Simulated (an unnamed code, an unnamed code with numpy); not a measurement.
**How the level of theory moves the band edges of ThSeO**

Wanted: gap, extrema and masses of ThSeO under several levels of theory at one cell.

Main program and level: unnamed code; DFT LDA, scalar-relativistic, plane waves, PAW, in the first sound run; inputs show where later runs differ.

This is a report of a sequence of runs, with most program output left out.

In doubt: masses and optical values from hybrid runs of this build are listed as unsure (step 5), which bears on masses.

### 1. The starting structure

The structure is tetragonal, space group P4/nmm (No. 129). Conventional cell: a = 4.038 Å, b = 4.038 Å, c = 7.030 Å, α = 90.00°, β = 90.00°, γ = 90.00°. Th has 4 O at 2.38 Å and 6 Se at 3.15 to 3.87 Å and 4 Th at 3.82 Å nearest. Nearest to Se lie 6 Th at 3.15 to 3.87 Å. O has 4 Th at 2.38 Å nearest. Farther neighbours and most contacts between anions are not listed.

### 2. Run at the given cell

The cell keeps its given size, so that the results do not carry the functional's error in volume. The ions relax in it.

input.yaml reads:

```yaml
crystal:
  lattice:
    - [4.038, 0.0, 0.0]
    - [0.0, 4.038, 0.0]
    - [0.0, 0.0, 7.03]
  atoms:
    - { symbol: Th, position: [0.0, 0.5, 0.18] }
    - { symbol: Th, position: [0.5, 0.0, 0.82] }
    - { symbol: Se, position: [0.0, 0.5, 0.63] }
    - { symbol: Se, position: [0.5, 0.0, 0.37] }
    - { symbol: O, position: [0.0, 0.0, 0.0] }
    - { symbol: O, position: [0.5, 0.5, 0.0] }
kpoints:
  mp_grid: { grid: [8, 8, 4] }
hamiltonian:
  xc: lda
scf:
  occupations: { method: gaussian, width: 0.02 }
output:
  forces: true
  stress: true
  eigenvalues: true
  populations: true
  write_density: true
  write_potential: true
  elf: true
  volumetric_format: npy
relax:
  adjacent_minimum: "off"
  f_tol: 0.001
  max_steps: 60
```

Command:

```sh
$ dft run input.yaml --threads 4 --pin off --max-ram 9216MiB --backend cpu --events-out ev --progress --plain --runs-dir out
```

The job ended after 20 s (4 threads of Arm Neoverse V2, shared host; peak memory 0.58 GiB).

Relaxation path:

```
step  energy less that of the first step (eV)  largest force component (eV/Å)
   1                                   0.0000                          0.9484
   2                                   0.2628                          2.1604
   3                                  -0.0675                          0.0177
   4                                  -0.0676                          0.0081
   5                                  -0.0676                          0.0049
   6                                  -0.0676                          0.0000
```

Relaxation step 2 was tried and not accepted.

Forces are held to the 16 operations that the run works with; a distortion that breaks them can't arise in this run.

The atoms that moved most (Å):

```
atom     dx     dy      dz  length
 Se4  0.000  0.000  -0.060   0.060
 Se3  0.000  0.000   0.060   0.060
 Th2  0.000  0.000  -0.038   0.038
 Th1  0.000  0.000   0.038   0.038
```

Final coordinates:

```xyz
6
Lattice="4.0380 0.0000 0.0000 0.0000 4.0380 0.0000 0.0000 0.0000 7.0300" Properties=species:S:1:pos:R:3 pbc="T T T"
Th    0.0000    2.0190    1.3029
Th    2.0190    0.0000    5.7271
Se    0.0000    2.0190    4.4886
Se    2.0190    0.0000    2.5414
O     0.0000    0.0000    0.0000
O     2.0190    2.0190    0.0000
```

Numbers from this step:

```yaml
free_energy: -37634.7475 eV
pressure: -5.738 GPa
energy_per_atom: -6272.4579 eV
volume_per_atom: 19.10 Å³/atom
vbm_k: 0, 0, 0
cbm_k: 0, 0, 0
gap_on_the_ground_state_mesh: 0.7263 eV
direct_gap_on_the_ground_state_mesh: 0.7263 eV
```

The relaxation ends 11 meV an atom lower, with a largest force component of 3.0e-5 eV/Å.

### 3. Curvature at the band edges

Central differences along 13 directions give the curvature at each extremum. Two step lengths are used, which the caption names.

input.yaml reads:

```yaml
crystal:
  lattice:
    - [4.038, 0.0, 0.0]
    - [0.0, 4.038, 0.0]
    - [0.0, 0.0, 7.03]
  atoms:
    - { symbol: Th, position: [0.0, 0.5, 0.1853393611] }
    - { symbol: Th, position: [0.5, 0.0, 0.8146606389] }
    - { symbol: Se, position: [0.0, 0.5, 0.6384934265] }
    - { symbol: Se, position: [0.5, 0.0, 0.3615065735] }
    - { symbol: O, position: [0.0, 0.0, 0.0] }
    - { symbol: O, position: [0.5, 0.5, 0.0] }
kpoints:
  mp_grid: { grid: [8, 8, 4] }
hamiltonian:
  xc: lda
scf:
  occupations: { method: gaussian, width: 0.01 }
  n_extra_bands: 12
output:
  eigenvalues: true
  eigenstates:
    kpoints:
      - [0.0, 0.0, 0.0]
      - [0.005141341, 0.0, 0.0]
      - [0.0, 0.005141341, 0.0]
      - [0.0, 0.0, 0.008950874]
      - [0.003635477, 0.003635477, 0.0]
      - [0.003635477, -0.003635477, 0.0]
      - [0.003635477, 0.0, 0.006329224]
      - [0.003635477, 0.0, -0.006329224]
      [... 98 more points cut here ...]
checkpoint:
  read: start.run
  write: ck
  compress: false
  write_wavefunctions: false
  write_every: 100000
```

It took 6.9 s on 4 threads; peak memory 0.6 GiB.

Numbers from this step:

```yaml
gap: 0.7263 eV
least_direct_gap_at_the_extrema: 0.7263 eV
```

Principal masses from central differences at 0.008 and 0.03 1/Å; none where several bands meet, where no mass tensor could be fitted or where the gap at the point is too small for a parabola. Band extrema:

```
      band  point  k1  k2  k3  valleys in the zone  degeneracy  E - E_VBM (eV)  direct gap there (eV)  m1 (m_e)  m2 (m_e)  m3 (m_e)  DOS mass of one valley (m_e)  conductivity mass (m_e)  non-parabolicity (1/eV)
conduction      Γ   0   0   0                    1           1          0.7263                 0.7263     0.381     0.381      1.08                         0.539                    0.486                        -
   valence      Γ   0   0   0                    1           2               0                 0.7263         -         -         -                             -                        -                        -
```

The refined gap is 0.726 eV, within a few meV of the value on the ground-state mesh. Spin–orbit coupling is left out, and with these heavy atoms it can move the edges and change the masses.

### 4. Ground state, HSE06

This step: DFT HSE06, scalar-relativistic, plane waves, PAW (unnamed code).

input.yaml reads:

```yaml
crystal:
  lattice:
    - [4.038, 0.0, 0.0]
    - [0.0, 4.038, 0.0]
    - [0.0, 0.0, 7.03]
  atoms:
    - { symbol: Th, position: [0.0, 0.5, 0.1853393611] }
    - { symbol: Th, position: [0.5, 0.0, 0.8146606389] }
    - { symbol: Se, position: [0.0, 0.5, 0.6384934265] }
    - { symbol: Se, position: [0.5, 0.0, 0.3615065735] }
    - { symbol: O, position: [0.0, 0.0, 0.0] }
    - { symbol: O, position: [0.5, 0.5, 0.0] }
kpoints:
  mp_grid: { grid: [6, 6, 4] }
hamiltonian:
  xc: hse06
scf:
  occupations: { method: gaussian, width: 0.01 }
output:
  forces: true
  stress: true
  eigenvalues: true
  populations: true
```

Run time: 81 s. Hardware: 4 threads; peak memory 4.7 GiB.

This step gave:

```yaml
free_energy: -38560.8716 eV
pressure: -0.6965 GPa
energy_per_atom: -6426.8119 eV
gap_on_the_ground_state_mesh: 1.626 eV
direct_gap_on_the_ground_state_mesh: 1.626 eV
```

At this level the gap is 1.63 eV on the k-mesh of the self-consistent run, which can miss the band edges.

### 5. Hybrid levels at the extrema, HSE06

Exact exchange costs far more for each k-point, so these levels are solved only at the extrema found before and at a few neighbours for the electron mass.

Changes to input.yaml since step 4:

```diff
@@ -18,6 +18,12 @@
   occupations: { method: gaussian, width: 0.01 }
+  n_extra_bands: 7
 output:
-  forces: true
-  stress: true
   eigenvalues: true
-  populations: true
+  eigenstates:
+    kpoints:
+      - [0.0, 0.0, 0.0]
+      - [0.0, 0.0, 0.0]
+      - [0.006720545, -0.0180708, 0.0]
+      - [0.0, 0.0, 0.033565777]
+      - [-0.006720545, 0.0180708, 0.0]
+      - [0.0, 0.0, -0.033565777]
```

Elapsed: 2.4 min, on 4 threads; peak memory 5.3 GiB.

Numbers from this step:

- gap: 1.626 eV

From the run's Fermi level; bands 1 to 34 are filled. Levels at the listed points:

```
     k1       k2       k3  band 32 (eV)  band 33 (eV)  band 34 (eV)  band 35 (eV)  band 36 (eV)  band 37 (eV)
      0        0        0        -1.122       -0.8131       -0.8131         0.813         2.317         2.735
      0        0        0        -1.122       -0.8131       -0.8131         0.813         2.317         2.735
 0.0067  -0.0181        0        -1.123       -0.8324        -0.819        0.8234         2.323         2.735
      0        0   0.0336        -1.134       -0.8173       -0.8173        0.8168         2.313         2.741
-0.0067   0.0181        0        -1.123       -0.8324        -0.819        0.8234         2.323         2.735
      0        0  -0.0336        -1.134       -0.8173       -0.8173        0.8168         2.313         2.741
```

The gap goes from 0.73 eV at the first level to 1.63 eV, as exact exchange lowers the filled states against the empty ones.

### 6. The levels side by side

This step: a comparison of the levels above (unnamed code with numpy post-processing).

Conductivity masses. Electrons: from the curvature at the edge. Holes: thermal values at 300 K, over all valleys and branches. Hybrid rows hold curvatures from a few points. CPU times add up the ground-state, band and mass runs of each level on shared hosts; where the first level's ground state is a relaxation, they do not compare like with like.

```
     level  gap (eV)  VBM  CBM  electron conductivity mass (mₑ)  hole conductivity mass (mₑ)  CPU (s)
  LDA, PAW     0.726    Γ    Γ                            0.486                         0.47      135
HSE06, PAW     1.626    Γ    Γ                            0.418                            -      799
```

### 7. What came out

```json
{"LDA, PAW": "gap 0.73 eV, Γ to Γ, electron conductivity mass 0.486 mₑ", "HSE06, PAW": "gap 1.63 eV, Γ to Γ, electron conductivity mass 0.418 mₑ"}
```

**Reading.** The electron mass spans 0.42 to 0.49 mₑ. The hybrid's mass rests on level differences of a few meV at one step length, so it is rough. At the common cell the levels leave pressures from -5.7 to -0.7 GPa; each relaxed on its own would give another gap. All levels share one cell, so the differences come from the level of theory, and a little from the coarser k-mesh of the hybrid.

[Launcher and loader lines and one remark on files are left out of these logs.]

[Logs are printed without paths, hosts, clocks, repeated set-up lines and the standing remarks that a program may print on its own settings, such as how far it seeks lower states.]

[Hosts, paths, dates, database ids (printed as entryN), source tags and the programs' standing remarks are cut or masked in the printed files.]
